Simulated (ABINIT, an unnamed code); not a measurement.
# CsAsF6 (R-3): one GW calculation in two programs, part 3 of 3

Aim: repeat a many-body step on CsAsF6 (R-3) in a second program.

ABINIT 10.8.3 and the unnamed code; PBEsol and many-body steps on it, plane waves. Known limits of the many-body steps: not at the basis limit; no spin-orbit coupling; coarse k mesh.

So far. Step 6 (ABINIT, norm-conserving, contour deformation): Against G0W0 in ABINIT (2×2×2 mesh, 201 bands, screening to 141.5 eV, Godby-Needs plasmon pole), the gap moves by −0.070 eV. Step 7 (unnamed code, norm-conserving, Godby-Needs plasmon pole): Against G0W0 in ABINIT (2×2×2 mesh, 201 bands, screening to 141.5 eV, Godby-Needs plasmon pole), the gap moves by +0.110 eV.

## (8) the unnamed code, PAW, contour deformation

This step: G0W0 on PBEsol, plane waves, PAW.

Contents of input.yaml:

```yaml
crystal:
  lattice:
    - [3.8558598264, 2.2261817087, 2.6220498946]
    - [-3.8558598264, 2.2261817087, 2.6220498946]
    - [0.0, -4.4523634175, 2.6220498946]
  atoms:
    - { symbol: Cs, position: [0.5, 0.5, 0.5] }
    - { symbol: As, position: [0.0, 0.0, 0.0] }
    - { symbol: F, position: [0.18959736, 0.2754783, 0.92234457] }
    - { symbol: F, position: [0.2754783, 0.92234457, 0.18959736] }
    - { symbol: F, position: [0.07765543, 0.81040264, 0.7245217] }
    - { symbol: F, position: [0.7245217, 0.07765543, 0.81040264] }
    - { symbol: F, position: [0.81040264, 0.7245217, 0.07765543] }
    - { symbol: F, position: [0.92234457, 0.18959736, 0.2754783] }
kpoints:
  mp_grid: { grid: [2, 2, 2] }
hamiltonian:
  xc: pbesol
scf:
  occupations: { method: fixed }
gw:
  n_empty_bands: 164
  ecut_chi: 141.5
  qp_bands: [v2, c2]
  qp_kpoints: [[0.0, 0.0, 0.0]]
  screening: { model: contour_deformation }
```

The run is started by

```console
> dft run input.yaml --threads 8 --pin off --max-ram 18432MiB --backend cpu --events-out ev --progress --plain --runs-dir out
```

Numbers of over 12 decimals in the logs are rounded to 6 here.

Log:

```text
[...]
Crystal: 8 atoms, lattice volume = 135.044 Å³
Basis set: ecut = 420 eV, 2655 PW (Γ)
Bands: 41, of which v1, the nominal top of the filled ones, is band 33 counted from 1 (32 counted from 0)
Symmetry: 6 space group operations
[...]
k-points: 4 of 8
[...]
SCF iter   1: F=—  HF=-15204.598233 eV  |F-HF|=—  |Δ(HF+E_count)|=         —  Δρ=1.10e-2  dr2=9.79e-2  ethr=1.77e-3  ⟨swp⟩=5.0  Hψ=660  notcnv=0  defer=19
[...]
SCF iter   6: F=-15204.568603 eV  HF=-15204.568603 eV  |F-HF|=3.30e-8  |Δ(HF+E_count)|=   1.55e-6  Δρ=4.43e-6  dr2=2.55e-8  ethr=1.52e-10  ⟨swp⟩=10.0  Hψ=743  notcnv=0
SCF 1 converged in 6 iterations: F = -15204.568603 eV  dr2 = 2.55e-8
[...]
NSCF: frozen V_eff on 4 k-points
G₀W₀ screening: q 1/4
[... further progress lines ...]
[...]
SCF converged after 6 iterations
Free energy (F): -15204.568603 eV
[...]
Internal energy: -15204.568603 eV  (E = F + TS)
E sigma→0 (E₀):  -15204.568603 eV
Fermi energy:    0.389532 eV
[...]
--- Band table (eV) ---
  k-point 0: bands = [... 29 lower, -0.2119, 0.1373, 0.1373, 0.3895, 6.1280, 10.2073, 10.7712, 10.7712, ... 4 higher]
  k-point 1: bands = [... 29 lower, -0.2448, 0.2464, 0.3076, 0.3715, 6.8250, 9.9500, 10.3439, 11.3377, ... 4 higher]
  k-point 2: bands = [... 29 lower, -0.2465, 0.1845, 0.2903, 0.3173, 6.7967, 10.6021, 11.1765, 11.4169, ... 4 higher]
  k-point 3: bands = [... 29 lower, -0.2761, 0.2160, 0.3020, 0.3020, 6.9458, 10.8253, 10.8253, 10.9238, ... 4 higher]
--- G₀W₀: contour deformation, 5 samples at zero and on the imaginary axis and 1 off it, 8 q-points, 164 empty bands' worth ---
[...]
bands read: the sum over 197 bands ends inside a degenerate multiplet in 1 slot, whose members it reads at an even weight; the widest, k=3: bands 197 to 198 (counted from 1) at 1/2 each
[...]
0    32      0.1373   -32.1225     6.0740   -23.8337  0.7945    -2.1317    -2.0775  root
     0    33      0.3895   -32.6584     6.1439   -24.3263  0.7944    -1.8507    -1.7987  root
     0    34      6.1280   -14.7359    -2.5844   -19.9391  0.8559     8.7806     8.7468  root
     0    35     10.2073    -8.0101    -3.0182   -13.0166  0.8719    12.2201    12.1956  root
```

Wall time 5.8 s (8 threads of Arm Neoverse V2, shared host); peak memory 0.71 GiB.

Numbers from this step:

- G0W0 gap on the points computed: 10.55 eV
- starting gap on the mesh: 5.738 eV
- Z at the valence top: 0.7944
- Z at the conduction bottom: 0.8559
- k of the valence top: 0, 0, 0
- k of the conduction bottom: 0, 0, 0
- gap by the linearised equation: 10.63 eV

Against G0W0 in ABINIT (2×2×2 mesh, 201 bands, screening to 141.5 eV, contour deformation), the gap moves by +0.266 eV.

## (9) the unnamed code, norm-conserving, contour deformation

This step: G0W0 on PBEsol, plane waves, norm-conserving pseudopotentials.

input.yaml: that of step 8 with these lines changed.

```diff
@@ -18,2 +18,3 @@
   xc: pbesol
+  pseudopotentials: { kind: nc, accuracy: stringent }
 scf:
@@ -26 +27,4 @@
   screening: { model: contour_deformation }
+  pair_densities: pseudo
+basis:
+  ecutwfc: 1197.3
```

Log:

```text
[...]
Crystal: 8 atoms, lattice volume = 135.044 Å³
Basis set: ecut = 1197.3 eV, 12717 PW (Γ)
Bands: 45, of which v1, the nominal top of the filled ones, is band 37 counted from 1 (36 counted from 0)
Symmetry: 6 space group operations
[...]
k-points: 4 of 8
[...]
k-point 3: bands = [... 33 lower, -0.0287, 0.4623, 0.5456, 0.5456, 7.1042, 11.0831, 11.0831, 11.1692, ... 4 higher]
[...]
0    36      0.3821   -30.8131     5.9709   -22.5219  0.7975    -1.9991    -1.9383  root
     0    37      0.6348   -31.2966     6.0328   -22.9691  0.7975    -1.7182    -1.6599  root
     0    38      6.3126   -13.3845    -2.5356   -18.3267  0.8563     8.7474     8.7192  root
     0    39     10.4456    -6.7831    -3.0099   -11.6252  0.8730    12.2985    12.2777  root
[key lines of the parts left out:]
SCF converged after 9 iterations
Free energy (F): -12953.477515 eV
Fermi energy:    0.634839 eV
```

Run time: 14 s. Hardware: 8 threads; peak memory 1.7 GiB.

This step gave:

```yaml
g0w0_gap_on_the_points_computed: 10.38 eV
starting_gap_on_the_mesh: 5.678 eV
k_of_the_valence_top: 0, 0, 0
k_of_the_conduction_bottom: 0, 0, 0
gap_by_the_linearised_equation: 10.47 eV
```

Against G0W0 in ABINIT (2×2×2 mesh, 201 bands, screening to 141.5 eV, contour deformation), the gap moves by +0.099 eV.

## (10) The runs together

Times are wall times on the hardware named with each run, good to a factor of about two. A run's time includes the screening step that it read.

```
                                              run   mesh  bands  screening cutoff (eV)  DFT gap (eV)  gap on the mesh (eV)  direct (eV)  ε∞ used   time
ABINIT, norm-conserving, Godby-Needs plasmon pole  2×2×2    201                  141.5         5.678                10.350       10.350     2.02      -
     ABINIT, norm-conserving, contour deformation  2×2×2    201                  141.5         5.678                10.280       10.280     2.03      -
unnamed code, norm-conserving, Godby-Needs plasmon pole  2×2×2    201                  141.5         5.678                10.460            -     2.00   12 s
                unnamed, PAW, contour deformation  2×2×2    197                  141.5         5.738                10.546            -     2.00  5.8 s
    unnamed, norm-conserving, contour deformation  2×2×2    201                  141.5         5.678                10.379            -     2.00   14 s
```

## (11) What came out

```yaml
abinit_norm_conserving_godby_needs_plasmon_pole: 10.350 eV
abinit_norm_conserving_contour_deformation: 10.280 eV
dft_norm_conserving_godby_needs_plasmon_pole: 10.460 eV
dft_paw_contour_deformation: 10.546 eV
dft_norm_conserving_contour_deformation: 10.379 eV
known_limits: not at the basis limit; no spin-orbit coupling; coarse k mesh
```

**Reading.** The unnamed code, norm-conserving, Godby-Needs plasmon pole lies +0.110 eV from ABINIT, norm-conserving, Godby-Needs plasmon pole; the starts differ by −0.0002 eV and the shifts by +0.110 eV. The unnamed code solves the quasiparticle equation for its root while ABINIT linearises it; linearised, the unnamed code gives 10.512 eV, +0.162 eV from ABINIT. The unnamed code, PAW, contour deformation lies +0.266 eV from ABINIT, norm-conserving, contour deformation; the starts differ by +0.061 eV and the shifts by +0.205 eV. The unnamed code solves the quasiparticle equation for its root while ABINIT linearises it; linearised, the unnamed code gives 10.631 eV, +0.351 eV from ABINIT. The unnamed code, norm-conserving, contour deformation lies +0.099 eV from ABINIT, norm-conserving, contour deformation; the starts differ by −0.0002 eV and the shifts by +0.099 eV. The unnamed code solves the quasiparticle equation for its root while ABINIT linearises it; linearised, the unnamed code gives 10.466 eV, +0.186 eV from ABINIT. Rows with PAW differ in potentials and in the treatment of core-valence exchange; only pairs with norm-conserving files and the same frequency model test the programs themselves. The unnamed code builds its density on the GW mesh itself and its time holds the whole chain; ABINIT read a density from a denser mesh. Bands and cutoff are finite, so the gap is not at the basis limit. The miss can reach some tenths of an eV and take either sign; the mesh is an error of its own. In the G0W0 runs levels were corrected at 1 k point alone, so a gap called «on the mesh» is the least over those, and an edge elsewhere would be missed. The 2×2×2 mesh is coarse for this cell (its supercell is 10 Å along the shortest edge). The RPA ε∞ on it, from the PBEsol start, is 1.99 and 2.02; such meshes misread the long-range screening, most where the gap is narrow. The many-body steps are scalar-relativistic: spin-orbit coupling is not in them.

[Paths, hosts, dates, memory and timing lines, banners, echoed tables and standing remarks are left out of the program output.]

[Logs are printed without paths, hosts, clocks, repeated set-up lines and the standing remarks that a program may print on its own settings, such as how far it seeks lower states.]

[Runs of the session that timed out or met a known fault of the program may be left out.]

[Hosts, paths, dates, database ids (printed as entryN), source tags and the programs' standing remarks are cut or masked in the printed files.]

[G0W0 gaps are taken among the corrected bands and points alone; a level outside them can change the order at an edge.]

[Where the unnamed code stands beside ABINIT at settings called matched, ABINIT's density can come from a denser mesh and the files from another edition; pairs whose starting gaps differed by over 0.03 eV were left out, so agreement reads better than it is.]
